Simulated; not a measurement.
# Lattice dynamics of MoP (P-6m2), part 2 of 2

Wanted: phonon frequencies of MoP (P-6m2) and what follows from them.

DFT PBEsol, scalar-relativistic, plane waves, PAW.

So far. Step 3 (Relaxing to small forces for the phonons): The forces vanish by symmetry and the pressure is -0.002 GPa, within the tolerances set. The cell now holds 14.13 Å³/atom. The relaxed cell has a = 3.206, c = 3.174 Å (conventional setting).

## 4. Linear response at the zone centre

The zone centre comes first: it holds the modes that light can see, as far as symmetry allows. No field response is asked, since the mesh shows no gap.

Contents of input.yaml:

```yaml
crystal:
  lattice:
    - [3.206452919, 0.0, 0.0]
    - [-1.6032264595, 2.7768696839, 0.0]
    - [0.0, 0.0, 3.1735087825]
  atoms:
    - { symbol: Mo, position: [0.0, 0.0, 0.0] }
    - { symbol: P, position: [0.3333333333, 0.6666666667, 0.5] }
kpoints:
  mp_grid: { grid: [15, 15, 12] }
hamiltonian:
  xc: pbesol
scf:
  occupations: { method: methfessel_paxton, width: 0.15 }
output:
  eigenvalues: true
phonons:
  method: dfpt
```

The run is started by

```console
$ dft run input.yaml --threads 4 --pin off --max-ram 7168MiB --backend cpu --events-out ev --progress --plain --runs-dir out
```

Numbers of over 12 decimals in the logs are rounded to 6 here.

What it wrote:

```text
zone centre: on kpoints.mp_grid the ground state, and the responses unless they are solved on pairs of k-points, stand on 448 of the mesh's 2700 k-points, reduced under 4 symmetry operations, with k and −k counted as one. Each operation leaves every solved displacement unchanged or reverses it
[...]
Crystal: 2 atoms, lattice volume = 28.257 Å³
Basis set: ecut = 420 eV, 551 PW (Γ), exchange–correlation on 48×48×48 points (8 copies of the dense FFT grid, shifted against one another)
Bands: 14, of which v1, the nominal top of the filled ones, is band 10 counted from 1 (9 counted from 0)
Symmetry: 12 space group operations
k-points: 448 of 2700 (irreducible under 4 space group operations, time reversal used)
[...]
SCF iter   1: F=—  HF=-5639.034524 eV  |F-HF|=—  |Δ(HF+E_count)|=         —  Δρ=7.55e-3  dr2=6.95e-3  ethr=1.77e-3  ⟨swp⟩=5.0  Hψ=36562  notcnv=0
[...]
SCF iter   7: F=-5639.034110 eV  HF=-5639.034110 eV  |F-HF|=1.82e-12  |Δ(HF+E_count)|=  4.64e-11  S|Δr|=    0.00e0  Δρ=2.01e-7  dr2=4.39e-12  ethr=1.00e-12  ⟨swp⟩=4.9  Hψ=31451  notcnv=0
SCF 1 converged in 7 iterations: F = -5639.034110 eV  dr2 = 4.39e-12
[...]
DFPT response loops at Γ: preconditioner auto → Kerker (q_TF=auto, 2.554 Å⁻¹) (partly filled bands, converged f_vac=0.000); β = 1.00, the filter's whole step (`scf.mixing.beta` (0.50) is not read by the response loops under this deck's `scf.mixing.preconditioner`; to damp them name `kerker` or `kerker_dos`, under which they read `scf.mixing.beta`, and type it under 1.00, their step now; both keys bind the ground state too); Broyden in place of MSR1
SCF converged after 7 iterations
[...]
Free energy (F): -5639.034110 eV
[...]
Internal energy: -5639.032734 eV  (E = F + TS)
E sigma→0 (E₀):  -5639.033766 eV
Entropy (-TS):   -0.001376 eV (-0.688 meV/atom)
Fermi energy:    17.480289 eV
[...]
--- Band table (eV; the first three rows and the last of 448) ---
  k-point 0: bands = [... 6 lower, 14.1181, 14.1181, 16.8061, 17.7713, 17.7713, 21.6989, 21.6989, 23.0230]
  k-point 1: bands = [... 6 lower, 14.1722, 14.1722, 16.7438, 17.4745, 17.4745, 21.9374, 21.9374, 23.1158]
  k-point 2: bands = [... 6 lower, 14.3243, 14.3243, 16.7774, 16.8486, 16.8486, 22.1652, 22.1652, 23.3744]
  k-point 447: bands = [... 6 lower, 11.4209, 14.0032, 15.4629, 19.1314, 19.4008, 20.5100, 23.5504, 23.6304]
--- Phonons (Γ-DFPT): 4 representative perturbations + reference, on 448 of 2700 k-points (Σ response iterations 11) ---
  k mesh reduced under 4 symmetry operations, with k and −k counted as one. Each operation leaves every solved displacement unchanged or reverses it
  ASR residual: 2.018e-4 → 0.000e0 eV/Å²; symmetrization residual: 8.523e-7 eV/Å²
  ASR residual per site (eV/Å²): 2.02e-4 5.71e-5
  Γ frequencies (cm⁻¹): 0.00 0.00 0.00 407.19 407.19 408.16
  non-analytic LO–TO correction: not included (Born effective charges unavailable; polar crystals: no LO–TO splitting at Γ)
```

It took 13 s on 4 threads of Intel Xeon Platinum 8488C (Sapphire Rapids), shared host; peak memory 0.82 GiB.

In the SCF lines HF is the Harris–Foulkes energy and dr2 the Hartree energy of the density residual, in eV; the loop may stop once dr2 is under the threshold and the program's other checks hold. Hψ counts applications of the Hamiltonian.

Numbers from this step:

| Quantity | Value |
| --- | --- |
| sum-rule residual before enforcement | 2.02e-4 eV/Å² |
| point group | -6m2 |
| highest optical mode at the zone centre (no LO-TO term) | 408.2 cm⁻¹ |
| lowest optical zone-centre mode | 407.2 cm⁻¹ |

Patterns of degenerate modes are one choice out of their space. Modes at Γ, with each element's share of the kinetic energy:

| mode | frequency (cm⁻¹) | symmetry | Mo % | P % |
| --- | --- | --- | --- | --- |
| 1 | 0.0 | acoustic | 76 | 24 |
| 2 | 0.0 | acoustic | 76 | 24 |
| 3 | 0.0 | acoustic | 76 | 24 |
| 4 | 407.2 | E' | 24 | 76 |
| 5 | 407.2 | E' | 24 | 76 |
| 6 | 408.2 | A2'' | 24 | 76 |

Displacements in mode 5 (407.2 cm⁻¹), the largest set to 1:
```
Mo1 -0.32  0.00  0.00
P2   1.00  0.00  0.00
```

Displacements in mode 6 (408.2 cm⁻¹), the largest set to 1:
```
Mo1  0.00  0.00 -0.32
P2   0.00  0.00  1.00
```

Before it was imposed, the acoustic sum rule was missed by 2.0e-4 eV/Å². Small misses are needed for a sound result but don't prove that mesh and cutoff are converged. The lowest optical mode is real, 407 cm⁻¹.

## 5. The dispersion

Stability and thermal properties need the whole zone. Linear response on a 3×3×4 q mesh gives force constants as far as a supercell of that size would.

input.yaml, the sections that differ from step 4:

```yaml
phonons:
  method: dfpt
  qmesh: [3, 3, 4]
  temperatures: { t_max: 1000, t_step: 50 }
  qpath:
    path:
      - [[0.0, 0.0, 0.0], [0.5, 0.0, 0.0], [0.33333333, 0.33333333, 0.0], [0.0, 0.0, 0.0], [0.0, 0.0, 0.5], [0.5, 0.0, 0.5], [0.33333333, 0.33333333, 0.5], [0.0, 0.0, 0.5]]
      - [[0.5, 0.0, 0.5], [0.5, 0.0, 0.0]]
      - [[0.33333333, 0.33333333, 0.5], [0.33333333, 0.33333333, 0.0]]
    npoints: 10
# crystal, kpoints, hamiltonian, scf, output: as in step 4
```

What it wrote:

```text
[...]
Crystal: 2 atoms, lattice volume = 28.257 Å³
Basis set: ecut = 420 eV, 551 PW (Γ), exchange–correlation on 48×48×48 points (8 copies of the dense FFT grid, shifted against one another)
Bands: 14, of which v1, the nominal top of the filled ones, is band 10 counted from 1 (9 counted from 0)
Symmetry: 12 space group operations
k-points: 189 of 2700 (time reversal used)
[...]
SCF iter   1: F=—  HF=-5639.034529 eV  |F-HF|=—  |Δ(HF+E_count)|=         —  Δρ=7.55e-3  dr2=6.96e-3  ethr=1.77e-3  ⟨swp⟩=5.0  Hψ=15409  notcnv=0
[...]
SCF iter   7: F=-5639.034110 eV  HF=-5639.034110 eV  |F-HF|=9.09e-13  |Δ(HF+E_count)|=  6.37e-12  S|Δr|=    0.00e0  Δρ=2.17e-7  dr2=3.79e-12  ethr=1.00e-12  ⟨swp⟩=4.9  Hψ=12972  notcnv=0
SCF 1 converged in 7 iterations: F = -5639.034110 eV  dr2 = 3.79e-12
[...]
phonons: the bands overlap, so this run is a metal and interpolates without the dipole-dipole term. If the crystal is really an insulator or semiconductor, its LO-TO splitting is missing
NSCF: frozen V_eff on 189 k-points
[...]
DFPT response loops at q = (0, 0, 0) (fractional): preconditioner auto → Kerker (q_TF=auto, 2.554 Å⁻¹) (partly filled bands, converged f_vac=0.000); β = 1.00, the filter's whole step (`scf.mixing.beta` (0.50) is not read by the response loops under this deck's `scf.mixing.preconditioner`; to damp them name `kerker` or `kerker_dos`, under which they read `scf.mixing.beta`, and type it under 1.00, their step now; both keys bind the ground state too); Broyden in place of MSR1
[...]
SCF converged after 7 iterations
[...]
Free energy (F): -5639.034110 eV
[...]
Internal energy: -5639.032734 eV  (E = F + TS)
E sigma→0 (E₀):  -5639.033766 eV
Entropy (-TS):   -0.001376 eV (-0.688 meV/atom)
Fermi energy:    17.480288 eV
[...]
--- Band table (eV; the first three rows and the last of 189) ---
  k-point 0: bands = [... 6 lower, 14.1181, 14.1181, 16.8061, 17.7712, 17.7712, 21.6989, 21.6989, 23.0230]
  k-point 1: bands = [... 6 lower, 14.1722, 14.1722, 16.7438, 17.4745, 17.4745, 21.9374, 21.9374, 23.1158]
  k-point 2: bands = [... 6 lower, 14.3243, 14.3243, 16.7774, 16.8486, 16.8486, 22.1652, 22.1652, 23.3744]
  k-point 188: bands = [... 6 lower, 11.7100, 14.2380, 16.1101, 19.0570, 20.9158, 21.7640, 21.8140, 22.5062]
--- Phonons (Γ-DFPT): 4 representative perturbations + reference (Σ response iterations 12) ---
  ASR residual: 1.061e-4 → 0.000e0 eV/Å²; symmetrization residual: 3.318e-6 eV/Å²
  ASR residual per site (eV/Å²): 1.06e-4 1.09e-5
  Γ frequencies (cm⁻¹): 0.00 0.00 0.00 407.19 407.19 408.16
--- Phonons (arbitrary-q DFPT): 9 irreducible q on the 3×3×4 mesh ---
  q = [0.0000, 0.0000, 0.0000] (star 1, of the zone-centre solve; hermiticity 4.63e-7, symmetrization 9.16e-15): -0.00 0.00 0.00 407.19 407.19 408.16
  q = [0.0000, 0.0000, 0.2500] (star 2, 4 solved perturbations in 2184 linear systems a pass and spin channel, the states on 768 of 2700 k-point pairs; hermiticity 4.86e-8, symmetrization 2.37e-13): 124.50 124.50 198.97 368.17 368.17 425.68
[...]
q = [0.0000, 0.3333, 0.0000] (star 6, 6 solved perturbations on 840 of 2700 k-point pairs; hermiticity 3.96e-7, symmetrization 2.64e-15): 117.79 173.39 214.49 368.09 392.30 440.09
[...]
sum rule: each row above includes the acoustic sum rule's correction from the zone centre's row sums; it moved no ω² by more than (0.55 cm⁻¹)²
  mesh force constants: q→R imaginary residual 1.67e-16; ASR residual 1.061e-4 → 0.000e0 eV/Å²; symmetrization residual 1.421e-14 eV/Å²
  interpolated dispersion: 93 rows × 6 modes
  density of states and harmonic sums: on the 24×24×20 q-mesh, interpolated from the force constants of a 3×3×4 supercell (no non-analytic term)
  largest difference from the sums on the solved wave vectors: F 1.80e-2 eV, S 2.52e-5 and C_V 7.16e-6 eV/K
  zero-point energy: 0.108009 eV/cell   skipped modes (ω ≤ 0): 3   left out of the sums: 4.34e-5 of the cell's modes: C_V's classical limit lies that fraction below 3 k_B per atom; for a crystal, a wire or a layer, F and S can be off by more, and a phonons.interpolated_qmesh denser along its periods is the remedy for the sampling
```

It took 2.8 min on 4 threads; peak memory 1.6 GiB.

Numbers from this step:

* sum-rule residual before enforcement: 1.06e-4 eV/Å²
* lowest frequency on the path: 0 cm⁻¹
* highest frequency on the path or at a solved wavevector: 450.1 cm⁻¹
* mean frequency: 290.4 cm⁻¹
* Debye temperature (second moment): 573 K
* logarithmic mean frequency: 268.4 cm⁻¹
* lowest mode on the q mesh (acoustic modes at Γ apart): 117.8 cm⁻¹
* zero-point energy per atom: 54 meV
* heat capacity at 300 K: 21.00 J/(mol atoms K)
* vibrational entropy at 300 K: 20.77 J/(mol atoms K)
* edges of the widest gap between branches, on path and mesh: 274.6, 304.9 cm⁻¹

Frequencies (cm⁻¹) solved at each irreducible wavevector; negative means imaginary. Frequencies by wavevector, by row:

| q in reciprocal lattice units | star | mode 1 | mode 2 | mode 3 | mode 4 | mode 5 | mode 6 |
| --- | --- | --- | --- | --- | --- | --- | --- |
| 0 0 0 | 1 | 0 | 0 | 0 | 407.2 | 407.2 | 408.2 |
| 0 0 0.25 | 2 | 124.5 | 124.5 | 199 | 368.2 | 368.2 | 425.7 |
| 0 0 -0.5 | 1 | 201.1 | 201.1 | 274.6 | 304.9 | 304.9 | 450.1 |
| 0 0.3333 0 | 6 | 117.8 | 173.4 | 214.5 | 368.1 | 392.3 | 440.1 |
| 0 0.3333 0.25 | 12 | 160.4 | 167.4 | 259.3 | 363.3 | 386.9 | 410.8 |
| 0 0.3333 -0.5 | 6 | 180.6 | 220.8 | 248 | 334.6 | 381.3 | 420 |
| 0.3333 0.3333 0 | 2 | 183.5 | 212 | 220.5 | 350.9 | 386.1 | 425.7 |
| 0.3333 0.3333 0.25 | 4 | 198.9 | 210 | 257.1 | 377.8 | 382.3 | 387.2 |
| 0.3333 0.3333 -0.5 | 2 | 186.4 | 228.3 | 242.8 | 377.5 | 392.9 | 402.2 |

Interpolated from a 3×3×4 q mesh. Phonon branches along the path, in cm⁻¹:

| point | branch 1 | branch 2 | branch 3 | branch 4 | branch 5 | branch 6 |
| --- | --- | --- | --- | --- | --- | --- |
| Γ | 0 | 0 | 0 | 407 | 407 | 408 |
| halfway | 98 | 140 | 177 | 382 | 400 | 431 |
| M | 135 | 203 | 245 | 354 | 381 | 447 |
| halfway | 157 | 207 | 235 | 352 | 384 | 436 |
| K | 184 | 212 | 220 | 351 | 386 | 426 |
| halfway | 116 | 157 | 191 | 375 | 399 | 432 |
| Γ | 0 | 0 | 0 | 407 | 407 | 408 |
| halfway | 124 | 124 | 199 | 368 | 368 | 426 |
| A | 201 | 201 | 275 | 305 | 305 | 450 |
| halfway | 184 | 216 | 250 | 324 | 362 | 431 |
| L | 183 | 225 | 248 | 346 | 399 | 408 |
| halfway | 184 | 226 | 245 | 361 | 397 | 405 |
| H | 186 | 228 | 243 | 378 | 393 | 402 |
| halfway | 182 | 218 | 247 | 334 | 369 | 426 |
| A | 201 | 201 | 275 | 305 | 305 | 450 |
| jump to L | 183 | 225 | 248 | 346 | 399 | 408 |
| halfway | 178 | 201 | 256 | 359 | 378 | 419 |
| M | 135 | 203 | 245 | 354 | 381 | 447 |
| jump to H | 186 | 228 | 243 | 378 | 393 | 402 |
| halfway | 199 | 210 | 257 | 378 | 382 | 387 |
| K | 184 | 212 | 220 | 351 | 386 | 426 |

The phonon branches as a text plot (rows in cm⁻¹):

```
    441 |    ******   **       ******            ****    **
    422 |  **      ***  ***  **      ***        *     ***      **
    403 |****          ******           ********     *     ** *
    384 |  ************ *    **       **    ****      ** ********
    366 |    **       **             *     * ** *       **    **
    347 |      *******         *    *  ****    * **  ***  *     *
    328 |                       *  * **         ** *
    309 |                        ****             ***
    291 |
    272 |                       ****                *
    253 |       *                   *******    ***** ****  ****
    234 |     ** **            *         ******          ***   *
    216 |    *    ******            *****      ****  *  **  ** **
    197 |     ****   **          ****             *** **  * ****
    178 |   **     **  *        *    *************   *     *    *
    159 |         *  ** *     *                         *
    141 |  **  ***     **      *                         **
    122 |  * **          *   *
    103 |   *           **    *
     84 | **              *  *
     66 | *              **
     47 |**               ***
     28 |*                 **
      9 |
         Γ     M   K       Γ     A      L   H      A|L   M|H    K
```

Tetrahedra on a 24×24×20 mesh, mean over bins of 5 cm-1. Interpolated from a 3×3×4 q mesh. The phonon density of states by wavenumber; read off at these points:

| wavenumber (cm⁻¹) | phonon density of states (1/cm⁻¹/cell) |
| --- | --- |
| 2 | 0 |
| 12 | 2.0e-5 |
| 28 | 1.9e-4 |
| 38 | 3.6e-4 |
| 52 | 8.0e-4 |
| 62 | 0.00116 |
| 78 | 0.00198 |
| 88 | 0.00272 |
| 98 | 0.00361 |
| 112 | 0.0055 |
| 122 | 0.00722 |
| 138 | 0.0118 |
| 148 | 0.0135 |
| 162 | 0.0165 |
| 172 | 0.021 |
| 182 | 0.0371 |
| 198 | 0.0185 |
| 208 | 0.0256 |
| 222 | 0.0218 |
| 232 | 0.0104 |
| 248 | 0.0244 |
| 258 | 0.0335 |
| 272 | 2.0e-4 |
| 282 | 0 |
| 292 | 0 |
| 308 | 6.5e-4 |
| 318 | 0.00246 |
| 332 | 0.00566 |
| 342 | 0.0102 |
| 358 | 0.0278 |
| 368 | 0.0353 |
| 378 | 0.0340 |
| 388 | 0.0544 |
| 392 | 0.0345 |
| 402 | 0.0237 |
| 412 | 0.0404 |
| 418 | 0.0254 |
| 428 | 0.0198 |
| 442 | 0.00683 |
| 452 | 0 |

The partial phonon density of states has structure finer than the step of the table below, so its rows give means over 20 cm⁻¹, whole bins alone (the curve runs from -10 to 473 cm⁻¹). Peaks (cm⁻¹: height): Mo 184.4: 0.0282, 208.7: 0.0216, 257.3: 0.0273, 384.9: 0.0108; P 181.4: 0.00533, 384.9: 0.0413, 409.2: 0.0323.

Phonopy on the run's constants, 21x21x17 mesh, Gaussian sigma 3.5 cm-1. Interpolated from a 3×3×4 q mesh. The partial phonon density of states by wavenumber; means over each step; values in 1/cm⁻¹/cell:

| wavenumber (cm⁻¹) | Mo | P |
| --- | --- | --- |
| 0 | 1.4e-5 | 4.6e-6 |
| 20 | 6.8e-5 | 2.0e-5 |
| 40 | 3.6e-4 | 1.2e-4 |
| 60 | 8.7e-4 | 2.8e-4 |
| 80 | 0.00160 | 5.2e-4 |
| 100 | 0.00299 | 9.7e-4 |
| 120 | 0.00526 | 0.00169 |
| 140 | 0.00903 | 0.00280 |
| 160 | 0.0128 | 0.00343 |
| 180 | 0.0233 | 0.00461 |
| 200 | 0.0192 | 0.00243 |
| 220 | 0.0186 | 8.8e-4 |
| 240 | 0.0141 | 0.00146 |
| 260 | 0.0197 | 0.00237 |
| 280 | 4.1e-4 | 2.8e-5 |
| 300 | 5.8e-6 | 2.9e-4 |
| 320 | 1.9e-4 | 0.00286 |
| 340 | 9.0e-4 | 0.00906 |
| 360 | 0.00366 | 0.0241 |
| 380 | 0.00830 | 0.0338 |
| 400 | 0.00545 | 0.0259 |
| 420 | 0.00262 | 0.0231 |
| 440 | 5.1e-4 | 0.00922 |
| 460 | 2.9e-6 | 1.5e-4 |

Second derivatives of the energy by pair, one row for each kind of neighbour of each atom listed. Each entry sums the pair over the periodic images of the supercell that the q mesh stands for, and in a polar crystal it holds the long-range dipole part too. Force constants by pair, by row:

| atom | neighbour | distance (Å) | third of the trace (eV/Å²) | along the pair's line (eV/Å²) |
| --- | --- | --- | --- | --- |
| Mo1 | itself | 0 | 19.9 | – |
| Mo1 | P | 2.438 | -2.393 | -5.448 |
| Mo1 | Mo | 3.174 | -0.9683 | -3.422 |
| Mo1 | Mo | 3.206 | -0.4095 | -0.8333 |
| Mo1 | P | 4.028 | -0.0482 | -0.2234 |
| Mo1 | Mo | 4.511 | 0.0035 | -0.1411 |
| Mo1 | P | 5.108 | 0.0277 | 0.1608 |
| Mo1 | P | 5.149 | 0.0303 | 0.0594 |
| Mo1 | Mo | 5.554 | -0.2255 | -0.3386 |
| P2 | itself | 0 | 15.27 | – |
| P2 | Mo | 2.438 | -2.393 | -5.448 |
| P2 | P | 3.174 | 0.1898 | -1.071 |
| P2 | P | 3.206 | -0.1563 | -1.108 |
| P2 | Mo | 4.028 | -0.0482 | -0.2234 |
| P2 | P | 4.511 | -0.0251 | -0.4701 |
| P2 | Mo | 5.108 | 0.0277 | 0.1608 |
| P2 | Mo | 5.149 | 0.0303 | 0.0594 |
| P2 | P | 5.554 | 0.0046 | -0.0783 |

Harmonic thermodynamic functions per atom, from the density of states. Interpolated from a 3×3×4 q mesh. Thermodynamic functions, by row:

| T (K) | F_vib (meV/atom) | S (J/mol-atom/K) | C_V (J/mol-atom/K) |
| --- | --- | --- | --- |
| 0 | 54 | 0 | 0 |
| 50 | 53.93 | 0.648 | 2.025 |
| 100 | 52.83 | 3.951 | 8.364 |
| 200 | 44.09 | 12.93 | 17.36 |
| 300 | 26.48 | 20.77 | 21 |
| 400 | 1.58 | 27.05 | 22.58 |
| 500 | -29.2 | 32.19 | 23.39 |
| 600 | -64.85 | 36.49 | 23.85 |
| 700 | -104.6 | 40.19 | 24.13 |
| 800 | -148 | 43.43 | 24.32 |
| 900 | -194.5 | 46.3 | 24.45 |
| 1000 | -243.9 | 48.88 | 24.54 |

Harmonic mean-square displacement, third of the trace. Interpolated from a 3×3×4 q mesh. Mean square displacements, by row:

| T (K) | Mo1 U_eq (Å²) | P2 U_eq (Å²) |
| --- | --- | --- |
| 0 | 9.00e-4 | 0.00171 |
| 100 | 0.00113 | 0.00191 |
| 300 | 0.00244 | 0.0033 |
| 600 | 0.00467 | 0.00599 |

Symmetry leaves 9 wavevectors to solve. The lowest mode among them, the acoustic zeros apart, lies at q = (0, 0.333, 0) and is real, 118 cm⁻¹.

## 6. What came out

| Property | Result |
| --- | --- |
| space group after relaxation (within 0.01 Å) | P-6m2 |
| volume per atom | 14.1 Å³ |
| electronic character | no gap on this mesh |
| highest optical mode at the zone centre (no LO-TO term) | 408 cm⁻¹ |
| lowest optical zone-centre mode | 407 cm⁻¹ |
| lowest mode on the q mesh (acoustic modes at Γ apart) | 118 cm⁻¹ |
| highest frequency on the path or at a solved wavevector | 450 cm⁻¹ |
| zero-point energy per atom | 54 meV |
| heat capacity at 300 K | 21.0 J/(mol atoms K) |
| vibrational entropy at 300 K | 20.8 J/(mol atoms K) |
| Debye temperature (second moment) | 573 K |
| imaginary modes on the 3×3×4 q mesh | none |

In words: The structure is a minimum as far as tested: no mode is imaginary at the 9 irreducible wavevectors of the 3×3×4 mesh, and the softest away from the acoustic zeros lies at 118 cm⁻¹. The optical modes at Γ span 407 to 408 cm⁻¹. The highest mode in this list at Γ, 408.2 cm⁻¹, is mostly motion of P (76 % of the kinetic energy). On the path and the mesh, the widest gap between branches runs from 275 to 305 cm⁻¹. With no gap, or one that is small against the smearing, the frequencies hang on the k mesh and the smearing, most of all near Kohn anomalies. The phonon runs are without spin polarisation, although the cell has an odd electron count. These are harmonic frequencies at zero temperature: anharmonic shifts, linewidths and thermal expansion are left out.

[Logs are printed without paths, hosts, clocks, repeated set-up lines and the standing remarks that a program may print on its own settings, such as how far it seeks lower states.]

[Hosts, paths, dates, database ids (printed as entryN), source tags and the programs' standing remarks are cut or masked in the printed files.]
